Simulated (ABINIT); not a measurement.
**CsSnBr3 (Pm-3m): G0W0 in ABINIT against the exchange cutoff**

How does the gap of CsSnBr3 (Pm-3m) converge in the exchange cutoff?

Method: PBE and many-body steps on it, plane waves, in ABINIT 10.8.3.

This is a report of a sequence of runs, with most program output left out.

**1. The starting structure**

It takes space group Pm-3m (No. 221, cubic). The conventional cell has a = 5.839 Å, b = 5.839 Å, c = 5.839 Å, α = 90.00°, β = 90.00°, γ = 90.00°. Nearest to Cs lie 12 Br at 4.13 Å. Nearest to Sn lie 6 Br at 2.92 Å. Br has 2 Sn at 2.92 Å and 4 Cs at 4.13 Å nearest. Farther neighbours and most contacts between anions are not listed.

Structure file:

```cif
data_structure
_symmetry_space_group_name_H-M 'P 1'
_symmetry_Int_Tables_number 1
_cell_length_a 5.8390
_cell_length_b 5.8390
_cell_length_c 5.8390
_cell_angle_alpha 90.000
_cell_angle_beta 90.000
_cell_angle_gamma 90.000
_cell_volume 199.07
loop_
_atom_site_label
_atom_site_type_symbol
_atom_site_fract_x
_atom_site_fract_y
_atom_site_fract_z
_atom_site_occupancy
Cs1 Cs 0.00000 0.00000 0.00000 1
Sn2 Sn 0.50000 0.50000 0.50000 1
Br3 Br 0.50000 0.00000 0.50000 1
Br4 Br 0.50000 0.50000 0.00000 1
Br5 Br 0.00000 0.50000 0.50000 1
```

The cell and positions are those that the Materials Project relaxed with its own functionals (PBE, PBE+U or r2SCAN), kept fixed. Spin-orbit coupling is left out unless a step names it.

**2. Screening, 2×2×2 mesh, 172 bands, screening to 130.6 eV**

This step: ABINIT 10.8.3; RPA screening on PBE, plane waves, norm-conserving pseudopotentials.

The RPA dielectric matrix is built and inverted for each q.

Contents of run.abi:

```
acell 3*1.0 Angstrom
rprim 
  5.839005610000 0.000000000000 0.000000000000
  0.000000000000 5.839005610000 0.000000000000
  0.000000000000 0.000000000000 5.839005610000
ntypat 3
znucl 55 50 35
natom 5
typat 1 2 3 3 3
xred 
  0.000000000000 0.000000000000 0.000000000000
  0.500000000000 0.500000000000 0.500000000000
  0.500000000000 0.000000000000 0.500000000000
  0.500000000000 0.500000000000 0.000000000000
  0.000000000000 0.500000000000 0.500000000000
pp_dirpath "pseudos"
pseudos "Cs.upf, Sn.upf, Br.upf"
ecut 32
ngkpt 2 2 2
nshiftk 1
shiftk 0 0 0
kptopt 1
chksymbreak 0
istwfk *1
occopt 1
irdwfk 1
optdriver 3
nband 172
ecuteps 4.8
inclvkb 2
awtr 1
symchi 1
indata_prefix "in"
outdata_prefix "out"
tmpdata_prefix "tmp"
```

On the command line:

```
$ OMP_NUM_THREADS=1 mpirun -n 8 abinit run.abi > log
```

The job ended after 53 s (8 MPI ranks of Intel Xeon Platinum 8488C (Sapphire Rapids), shared host; peak memory 3.3 GiB).

This step gave:

```yaml
eps_infinity_with_local_fields_on_this_mesh_along_the_program_s_q_direction: 108.3
the_same_without_local_fields: 137.2
plasma_frequency: 17.46 eV
plane_waves_in_the_screening_matrix: 691
```

Local fields lower ε∞ by 21 %. The value itself is an artefact of the mesh, where one narrow direct gap carries too much weight.

**3. 3.2 Ha**

This step: G0W0 on PBE, plane waves, norm-conserving pseudopotentials.

Edit run.abi of step 2 so:

```diff
@@ -26,8 +26,17 @@
 irdwfk 1
-optdriver 3
+optdriver 4
 nband 172
+gwcalctyp 0
+ecutsigx 3.2
+symsigma 1
+nkptgw 2
+kptgw 
+  0.5000000000 0.5000000000 0.5000000000
+  0.0000000000 0.0000000000 0.0000000000
+bdgw 
+  19 25
+  20 25
 ecuteps 4.8
-inclvkb 2
-awtr 1
-symchi 1
+irdscr 1
+ppmodel 1
 indata_prefix "in"
```

Elapsed: 15 s, on 8 MPI ranks; peak memory 2.3 GiB; 2 min of CPU time.

This step gave:

```yaml
g0w0_gap_on_the_points_computed: 0.605 eV
starting_gap_on_the_mesh: 0.5042 eV
k_of_the_valence_top: 0.5, 0.5, 0.5
k_of_the_conduction_bottom: 0.5, 0.5, 0.5
z_at_the_valence_top: 0.781
z_at_the_conduction_bottom: 0.793
least_direct_g0w0_gap_on_the_computed_points: 0.605 eV
```

**4. 6.4 Ha**

Edit run.abi of step 3 so:

```diff
@@ -29,3 +29,3 @@
 gwcalctyp 0
-ecutsigx 3.2
+ecutsigx 6.4
 symsigma 1
```

Run time: 36 s. Hardware: 8 MPI ranks; peak memory 3 GiB; 4.8 min of CPU time.

Numbers from this step:

| Quantity | Value |
| --- | --- |
| G0W0 gap on the points computed | 0.9530 eV |
| starting gap on the mesh | 0.5042 eV |
| k of the valence top | 0.5, 0.5, 0.5 |
| k of the conduction bottom | 0.5, 0.5, 0.5 |
| Z at the valence top | 0.779 |
| Z at the conduction bottom | 0.792 |
| least direct G0W0 gap on the computed points | 0.9530 eV |

**5. 12.8 Ha**

The self-energy is evaluated for the states that the input lists, and the levels follow from it, in one-shot runs by the linearised quasiparticle equation.

Edit run.abi of step 4 so:

```diff
@@ -29,3 +29,3 @@
 gwcalctyp 0
-ecutsigx 6.4
+ecutsigx 12.8
 symsigma 1
```

The job ended after 36 s (8 MPI ranks; peak memory 3 GiB).

This step gave:

| Quantity | Value |
| --- | --- |
| G0W0 gap on the points computed | 0.9670 eV |
| starting gap on the mesh | 0.5042 eV |
| k of the valence top | 0.5, 0.5, 0.5 |
| k of the conduction bottom | 0.5, 0.5, 0.5 |
| least direct G0W0 gap on the computed points | 0.9670 eV |

The gap on the mesh goes from 0.50 eV to 0.97 eV, a correction of +0.46 eV.

**6. 22.4 Ha**

Edit run.abi of step 5 so:

```diff
@@ -29,3 +29,3 @@
 gwcalctyp 0
-ecutsigx 12.8
+ecutsigx 22.4
 symsigma 1
```

Wall time 37 s (8 MPI ranks); peak memory 3.1 GiB; 4.9 min of CPU time.

This step gave:

```yaml
g0w0_gap_on_the_points_computed: 0.964 eV
starting_gap_on_the_mesh: 0.5042 eV
k_of_the_valence_top: 0.5, 0.5, 0.5
k_of_the_conduction_bottom: 0.5, 0.5, 0.5
least_direct_g0w0_gap_on_the_computed_points: 0.964 eV
```

Against the run before, the gap moves by −0.003 eV.

**7. 32 Ha**

Edit run.abi of step 6 so:

```diff
@@ -29,3 +29,3 @@
 gwcalctyp 0
-ecutsigx 22.4
+ecutsigx 32
 symsigma 1
```

Elapsed: 37 s, on 8 MPI ranks; peak memory 3.2 GiB.

This step gave:

```yaml
g0w0_gap_on_the_points_computed: 0.964 eV
starting_gap_on_the_mesh: 0.5042 eV
k_of_the_valence_top: 0.5, 0.5, 0.5
k_of_the_conduction_bottom: 0.5, 0.5, 0.5
least_direct_g0w0_gap_on_the_computed_points: 0.964 eV
```

Against the run before, the gap moves by +0.000 eV.

**8. Side by side**

Times are wall times on 8 MPI ranks of Intel Xeon Platinum 8488C (Sapphire Rapids), shared host, good to a factor of about two. A run's time includes the screening step that it read.

| run | mesh | bands | screening cutoff (eV) | DFT gap (eV) | gap on the mesh (eV) | direct (eV) | ε∞ used | time |
| --- | --- | --- | --- | --- | --- | --- | --- | --- |
| 3.2 Ha | 2×2×2 | 172 | 130.6 | 0.504 | 0.605 | 0.605 | 108.31 | 68 s |
| 6.4 Ha | 2×2×2 | 172 | 130.6 | 0.504 | 0.953 | 0.953 | 108.31 | 89 s |
| 12.8 Ha | 2×2×2 | 172 | 130.6 | 0.504 | 0.967 | 0.967 | 108.31 | 89 s |
| 22.4 Ha | 2×2×2 | 172 | 130.6 | 0.504 | 0.964 | 0.964 | 108.31 | 90 s |
| 32 Ha | 2×2×2 | 172 | 130.6 | 0.504 | 0.964 | 0.964 | 108.31 | 90 s |

**9. Results**

```yaml
3p2_ha: 0.605 eV
6p4_ha: 0.953 eV
12p8_ha: 0.967 eV
22p4_ha: 0.964 eV
32_ha: 0.964 eV
known_limits: not at the basis limit; exchange with frozen shells missing; screening runs away on this mesh; no spin-orbit coupling; coarse k mesh
```

**Reading.** The setting moved: exchange cutoff. From 3.2 Ha to 32 Ha the gap moves by +0.36 eV. It holds to 0.03 eV from 6.4 Ha on. Bands and screening cutoff are coupled, so a series along one setting does not show full convergence. Below the screening cutoff the correlation part is cut too. Bands and cutoff are finite, so the gap is not at the basis limit. The miss can reach some tenths of an eV and take either sign; the mesh is an error of its own. In the G0W0 runs levels were corrected at 2 k points alone, so a gap called «on the mesh» is the least over those, and an edge elsewhere would be missed. The 2×2×2 mesh is coarse for this cell, which bears on the long-range parts of exchange and screening. This is the ideal cubic cell; many perovskites, halides above all, are cubic only on average, and local tilts or off-centring can widen the gap. The norm-conserving file of at least one element keeps a d shell over frozen s and p shells of the same row. Exchange with those shells is missing from the self-energy, an error of 0.3 to 0.9 eV in cases checked, whose sign depends on which edge lies on those atoms. For the PBE start: On this mesh the RPA ε∞ passes 90, more than nearly any semiconductor shows; a coarse mesh does this where one point with a narrow direct gap carries much weight. The screening is then too strong, and the G0W0 gap should not be taken as the material's. The many-body steps are scalar-relativistic: spin-orbit coupling is not in them.

[Paths, hosts, dates, memory and timing lines, banners, echoed tables and standing remarks are left out of the program output.]

[Logs are printed without paths, hosts, clocks, repeated set-up lines and the standing remarks that a program may print on its own settings, such as how far it seeks lower states.]

[Runs of the session that timed out or met a known fault of the program may be left out.]

[Hosts, paths, dates, database ids (printed as entryN), source tags and the programs' standing remarks are cut or masked in the printed files.]

[G0W0 gaps are taken among the corrected bands and points alone; a level outside them can change the order at an edge.]

[Where the unnamed code stands beside ABINIT at settings called matched, ABINIT's density can come from a denser mesh and the files from another edition; pairs whose starting gaps differed by over 0.03 eV were left out, so agreement reads better than it is.]
